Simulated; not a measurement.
# Ru_Al in AlN (P6_3mc), charge −1, part 2 of 2

One charge state (−1) of a substitutional impurity in AlN (P6_3mc), run in a cell of 72 host atoms with 1 Al taken out and 1 Ru put in.

Plane-wave PAW DFT, r2SCAN; relaxation and single points of a defect supercell at fixed charge in a uniform background.

So far: The starting structure; Relaxing the atoms, r2SCAN.

## 2. Relaxing the atoms, r2SCAN (continued)

Level of this step: plane-wave PAW DFT, r2SCAN; relaxation of all atoms of a defect supercell at fixed charge in a uniform background; PAW set soft_1.

Relaxation path:

| step | energy less that of the first step (eV) | largest force component (eV/Å) |
| --- | --- | --- |
| 1 | 0.0000 | 6.5440 |
| 2 | -3.0149 | 2.7143 |
| 3 | -3.9170 | 0.3665 |
| 4 | -3.9373 | 0.5276 |
| 5 | -3.9643 | 0.0737 |
| 6 | -3.9672 | 0.0598 |
| 7 | -3.9712 | 0.0667 |
| 8 | -3.9726 | 0.0226 |
| 9 | -3.9728 | 0.0083 |

The atoms that moved most (Å, from the sites as typed, ahead of the random displacement, the mean shift of all atoms taken out):

| atom | dx | dy | dz | length |
| --- | --- | --- | --- | --- |
| N43 | 0.000 | 0.251 | -0.055 | 0.257 |
| N11 | -0.217 | -0.125 | -0.055 | 0.257 |
| N35 | 0.214 | -0.124 | -0.057 | 0.253 |
| Ru34 | 0.003 | -0.002 | -0.152 | 0.152 |
| N36 | 0.003 | -0.002 | 0.079 | 0.079 |
| N40 | 0.002 | -0.001 | 0.070 | 0.070 |
| Al33 | 0.040 | -0.023 | 0.008 | 0.047 |
| Al41 | 0.000 | 0.045 | 0.011 | 0.046 |

The largest force component ends at 0.0083 eV/Å, within the tolerance of 0.02 eV/Å. The energy fell by 3.97 eV, counted from the randomly displaced start.

Neighbours of Ru34 at the end:

| atom | distance (Å) |
| --- | --- |
| N35 | 2.095 |
| N11 | 2.105 |
| N43 | 2.105 |
| N40 | 2.122 |
| N36 | 2.848 |
| Al33 | 2.966 |
| Al9 | 2.966 |
| Al41 | 2.966 |

## 3. Single point

The relaxed structure is kept and the sampling changed to a 2×2×2 shifted mesh. This run also reports how far each state near the gap is spread, and the spin density at the nuclei.

The sampling is now a 2×2×2 shifted mesh.

qm1_M2.point/input.yaml reads:

```yaml
crystal:
  checkpoint: "../qm1_M2.relax.run"
  host: checkpoint
total_charge: -1
basis:
  ecutwfc: 500
  xc_grid: 2
hamiltonian:
  xc: r2scan
  pseudopotentials: { kind: paw, paw: { folder: soft_1 } }
kpoints:
  mp_grid: { grid: [2, 2, 2], shift: [0.5, 0.5, 0.5] }
magnetization:
  spin_polarized: true
  initial_magnetization: 2
  spin_locking: { lock_magnetization: hard }
scf:
  occupations: { method: fermi_dirac, width: 0.01 }
  max_iter: 80
output:
  forces: true
  eigenvalues: true
  charged_corrections:
    epsilon: [4.49, 4.49, 4.72]
    static_epsilon: [8.15, 8.15, 9.65]
    defect_position: [0.444444, 0.555556, 0.499602]
  eigenstates: { localisation: true }
  populations: true
  efg: {}
checkpoint:
  read: "../qm1_M2.relax.run"
  write: "../qm1_M2.point.run"
  compress: false
  write_wavefunctions: false
  write_every: 100000
```

On the command line:

```bash
> dft run input.yaml --threads 4 --pin off --max-ram 15073MiB --backend cpu --events-out ev --progress --plain --runs-dir out
```

Numbers of over 12 decimals in the logs are rounded to 6 here.

The program printed:

```text
[...]
crystal.checkpoint: the structure is that of <dir>, a `relax` run, at its step 9: its result, under r2scan at a charge of -1 e; 72 atoms read, 1 with a starting moment; crystal.structure_sha256 for this input is
Ru: output.efg is read without spin–orbit coupling, which moves field gradients at and beside such atoms by some per cent and up to a factor of two; PAW files take it under magnetization.noncollinear and magnetization.spin_orbit
[...]
Crystal: 72 atoms, lattice volume = 748.907 Å³
Basis set: ecut = 500 eV, 18913 PW (Γ), exchange–correlation on 144×144×150 points (8 copies of the dense FFT grid, shifted against one another)
Bands: 224, of which v1, the nominal top of the filled ones, is band 151 counted from 1 (150 counted from 0)
Symmetry: 1 space group operations
[...]
k-points: 4 of 8 (time reversal used)
[...]
Stability of the state it starts from, as read at its close in the collinear treatment: not read, because the mixer in use, unlike msr1, does not test its closes by its own steps (another_mixer); its run was given moments
Starting moments: Σ|m| = 2 μB on 1 of 72 sites; this step starts from the density that it was given
[...]
SCF iter   9: F=-38758.863433 eV  HF=-38758.863433 eV  |F-HF|=9.92e-9  |Δ(HF+E_count)|=   9.06e-8  Δρ=1.69e-6 (↑1.69e-6 ↓1.52e-6)  dr2=3.08e-8  dr2_τ=6.40e-10  dr2_m=2.24e-9  M=2.000 μB ∫|m|=2.116 μB  ethr=3.31e-11  ⟨swp⟩=7.2  Hψ=5896  notcnv=0
SCF 1 converged in 9 iterations: F = -38758.863433 eV  dr2 = 3.08e-8
[...]
this state was not tested for a lower state beside it, because the mixer in use, unlike msr1, does not test its closes by its own steps (another_mixer; see scf.mixing.algorithm and scf.lower_state_search)
SCF converged after 9 iterations
Magnetization: 2.0000 μB (152.0000 up, 150.0000 down)
Absolute magnetization: 2.1179 μB (∫|ρ↑−ρ↓|, with the PAW one-centre terms)
[...]
Per-site moments (μB) at R_I (Å): [(7.094347025856514e-5, 0.777086), (0.00251644, 0.748775), (0.00503647, 0.776164), [... 69 left out ...]
Free energy (F): -38758.863433 eV
[...]
Internal energy: -38758.863433 eV  (E = F + TS)
E sigma→0 (E₀):  -38758.863433 eV
Fermi energy:    10.379413 (↑ 10.379413, ↓ 10.500611) eV
[...]
--- Forces (eV/Å), atoms counted from 1 ---
  atom   1  Al     0.02713395    -0.01589331    -0.02513884
  atom   2  Al     0.01489755    -0.01369007     0.01022592
  [... 8 atoms left out ...]
  atom  11  N     -0.00732383     0.02218222    -0.02298065
  [... 1 atom left out ...]
  atom  13  Al     0.03178183    -0.01897667    -0.01489409
  [... 20 atoms left out ...]
  atom  34  Ru    -0.02656549     0.01838891     0.01290190
  atom  35  N      0.07601238    -0.03654674     0.02080409
  atom  36  N     -0.04221241     0.02426748     0.03253619
  atom  37  Al     0.02998359    -0.01711919    -0.02321590
  [... 2 atoms left out ...]
  atom  40  N     -0.03407629     0.01958515     0.02349390
  atom  41  Al     0.02633107    -0.02170064    -0.02830652
  [... 1 atom left out ...]
  atom  43  N     -0.02739078    -0.01041637    -0.02768240
  [... 1 atom left out ...]
  atom  45  Al     0.03210138    -0.02007579    -0.01410645
  [... 27 atoms left out ...]
  max |Σ_I F_I| component: 1.80e-2 eV/Å
--- PAW observables at the nuclei: V_zz in 10²¹ V/m², potentials from the cell's mean, atoms counted from 1 ---
  [... 20 lines on atoms farther from the defect left out ...]
  atom  11  N  V_zz =    +1.748406   η = 0.2035   by run symmetry: allowed
            electrostatic potential = -517.460248 V   contact ρ = 1411.275199 e/Å³   contact ρ_s (e/Å³): all electrons +0.228218, valence +0.330371
  [... 2 lines on atoms farther from the defect left out ...]
  atom  13  Al V_zz =    +1.365986   η = 0.8117   by run symmetry: allowed
[...]
atom  34  Ru V_zz =   +20.499461   η = 0.0132   by run symmetry: allowed
[...]
atom  35  N  V_zz =    +1.783759   η = 0.1805   by run symmetry: allowed
[...]
atom  36  N  V_zz =    +1.633800   η = 0.0051   by run symmetry: allowed
[...]
atom  37  Al V_zz =    +1.351090   η = 0.9012   by run symmetry: allowed
[...]
atom  40  N  V_zz =    +3.590027   η = 0.0019   by run symmetry: allowed
[...]
atom  41  Al V_zz =    +0.672136   η = 0.9937   by run symmetry: allowed
[...]
atom  43  N  V_zz =    +1.749603   η = 0.2050   by run symmetry: allowed
[...]
atom  45  Al V_zz =    +1.366359   η = 0.8085   by run symmetry: allowed
[...]
F Makov-Payne    = n/a  (the rows are of the electrons' constant alone; dft place-levels tells what screens the charge)
[...]
--- Band table (eV; the first three rows and the last of 8) ---
[...]
[... further k-points left out ...]
--- Löwdin populations: 72 sites ---
  site symbol       q [e]    m [muB]
     0     Al      1.8708     0.0003
     1     Al      1.8924     0.0202
  [... 8 atoms left out ...]
    10      N      6.0384     0.1128
  [... 1 atom left out ...]
    12     Al      1.8795     0.0024
  [... 20 atoms left out ...]
    33     Ru     15.2797     1.3893
    34      N      6.0341     0.1119
    35      N      6.0459    -0.0035
    36     Al      1.8796     0.0026
  [... 2 atoms left out ...]
    39      N      5.9632    -0.0182
    40     Al      1.8908     0.0034
  [... 1 atom left out ...]
    42      N      6.0385     0.1127
  [... 1 atom left out ...]
    44     Al      1.8795     0.0024
  [... 27 atoms left out ...]
  spilling = 0.008408 (of n_electrons = 302.000000)
```

Wall time 3.7 min (4 threads of Arm Neoverse V1, shared host); peak memory 4.7 GiB.

Under r2SCAN at a 2×2×2 shifted mesh the largest force component on this structure is 0.08 eV/Å.

From eigenstates.tsv, first k-point; energies on the run's zero. The participation number counts the atoms that a state is spread over, of 72; bands count from 0.

| spin | band | energy (eV) | occupation | participation | largest share on | share |
| --- | --- | --- | --- | --- | --- | --- |
| down | 144 | 6.766 | 1.00 | 30.3 | N43 | 0.09 |
| down | 145 | 6.782 | 1.00 | 35.5 | N11 | 0.07 |
| down | 146 | 6.891 | 1.00 | 34.7 | N11 | 0.08 |
| down | 147 | 6.937 | 1.00 | 16.2 | N35 | 0.14 |
| down | 148 | 9.627 | 1.00 | 1.9 | Ru34 | 0.71 |
| down | 149 | 9.653 | 1.00 | 2.0 | Ru34 | 0.70 |
| down | 150 | 11.347 | 0.00 | 3.2 | Ru34 | 0.55 |
| down | 151 | 11.389 | 0.00 | 3.1 | Ru34 | 0.55 |
| down | 152 | 11.485 | 0.00 | 2.9 | Ru34 | 0.57 |
| down | 153 | 13.115 | 0.00 | 65.0 | Al1 | 0.03 |
| down | 154 | 13.171 | 0.00 | 58.9 | Al38 | 0.04 |
| up | 146 | 6.781 | 1.00 | 36.3 | N35 | 0.06 |
| up | 147 | 6.869 | 1.00 | 44.3 | N51 | 0.05 |
| up | 148 | 9.101 | 1.00 | 2.0 | Ru34 | 0.69 |
| up | 149 | 9.148 | 1.00 | 2.1 | Ru34 | 0.68 |
| up | 150 | 9.754 | 1.00 | 3.3 | Ru34 | 0.53 |
| up | 151 | 9.890 | 1.00 | 3.3 | Ru34 | 0.52 |
| up | 152 | 10.796 | 0.00 | 3.3 | Ru34 | 0.53 |
| up | 153 | 13.101 | 0.00 | 65.0 | Al1 | 0.03 |
| up | 154 | 13.152 | 0.00 | 61.0 | Al38 | 0.03 |
| up | 155 | 13.200 | 0.00 | 65.4 | Ru34 | 0.03 |
| up | 156 | 13.371 | 0.00 | 62.2 | Al22 | 0.03 |

Under r2SCAN at the first k-point of a 2×2×2 shifted mesh, the highest filled state is spin up, spread over 3 of 72 atoms, and the lowest empty one, 0.91 eV above it, is spin up, spread over 3 of 72 atoms.

Valence electrons by atom (Löwdin), nearest atoms first, with the excess over far atoms of the same element, which can also hold differences between inequivalent host sites (the log counts sites from 0):

| atom | distance from the centre (Å) | electrons | excess |
| --- | --- | --- | --- |
| Ru34 | 0.15 | 15.280 | - |
| N40 | 1.97 | 5.963 | -0.113 |
| N35 | 2.14 | 6.034 | -0.042 |
| N43 | 2.14 | 6.038 | -0.038 |
| N11 | 2.15 | 6.038 | -0.038 |
| N36 | 3.00 | 6.046 | -0.030 |
| Al45 | 3.05 | 1.879 | 0.008 |
| Al37 | 3.05 | 1.880 | 0.008 |

The largest moments in the atoms' spheres: Ru34 1.00, N11 0.07, N43 0.07, N35 0.07, N59 0.01, N27 0.01 μB.

Isotropic hyperfine couplings from the contact spin densities (Fermi contact term with core polarisation, no dipolar part), the largest:

| atom | isotope | distance from the centre (Å) | contact spin density (e/Å³) | A (MHz) |
| --- | --- | --- | --- | --- |
| Ru34 | 101Ru | 0.15 | -3.85 | 65.7 |
| Al37 | 27Al | 3.05 | 0.0734 | 6.3 |
| Al13 | 27Al | 3.05 | 0.0720 | 6.2 |
| Al45 | 27Al | 3.05 | 0.0719 | 6.2 |
| Al26 | 27Al | 3.12 | 0.0634 | 5.5 |
| N43 | 14N | 2.14 | 0.228 | 5.5 |
| N11 | 14N | 2.15 | 0.228 | 5.5 |
| Al58 | 27Al | 3.12 | 0.0630 | 5.4 |
| Al10 | 27Al | 3.12 | 0.0617 | 5.3 |
| Al66 | 27Al | 3.12 | 0.0615 | 5.3 |

From the caveats of place-levels on the r2SCAN run of this state at a 2×2×2 shifted mesh, each cut to its opening words:

- charge −1 (2 μB): flagged: stability check not made

## 4. Outcome

```json
{"charge": "−1", "total moment": "2.00 μB, locked in the input", "energy gained in the first finished relaxation of this state as set up": "3.97 eV, from the randomly displaced start", "largest displacement from the ideal sites": "0.26 Å", "neighbours of Ru34": "N 2.10, N 2.10, N 2.11, N 2.12, N 2.85, Al 2.97, Al 2.97, Al 2.97 Å", "correction by place-levels, image charge and alignment (r2SCAN)": "-0.01 eV", "move of Ru34 off its site": "0.15 Å", "highest filled state at the first k-point": "spin up, spread over 3 of 72 atoms", "lowest empty state at the first k-point": "0.91 eV above it, spin up, spread over 3 of 72 atoms", "largest moment in an atom's sphere": "1.00 μB on Ru34", "largest contact hyperfine coupling": "66 MHz (101Ru, Ru34)"}
```

What this shows: At charge −1 the cell relaxes by 3.97 eV from its start (a figure that depends in part on that start) in its first finished relaxation; after the last one (r2SCAN) atoms stand up to 0.26 Å from the ideal sites; at the first k-point the highest filled state is spread over 3 of 72 atoms and the lowest empty one lies 0.91 eV above it. place-levels (r2SCAN) holds charge −1 at 4 μB (lowest), 2 μB (0.01 eV over the lowest) and 0 μB (0.59 eV over the lowest), and puts (0/−1) at 3.13 eV above the valence top, with a gap of 4.88 eV. The energy fell by 3.973 eV from the randomly displaced start; against the sites as typed, N43 ends farthest off, by 0.26 Å, once the mean shift is taken out. What this leaves open: r2SCAN makes the gap too small and tends to spread out bound carriers; spin–orbit coupling, which can matter with heavy atoms, is left out.

[Logs are printed without paths, hosts, clocks, repeated set-up lines and the standing remarks that a program may print on its own settings, such as how far it seeks lower states.]

[Hosts, paths, dates, database ids (printed as entryN), source tags and the programs' standing remarks are cut or masked in the printed files.]

[A defect's name tells the site on which it was built; relaxed atoms can leave that site.]

[For some hosts the program warned that the k-mesh of the response run may be too coarse for force constants and the static dielectric constant; such warnings are not shown here.]
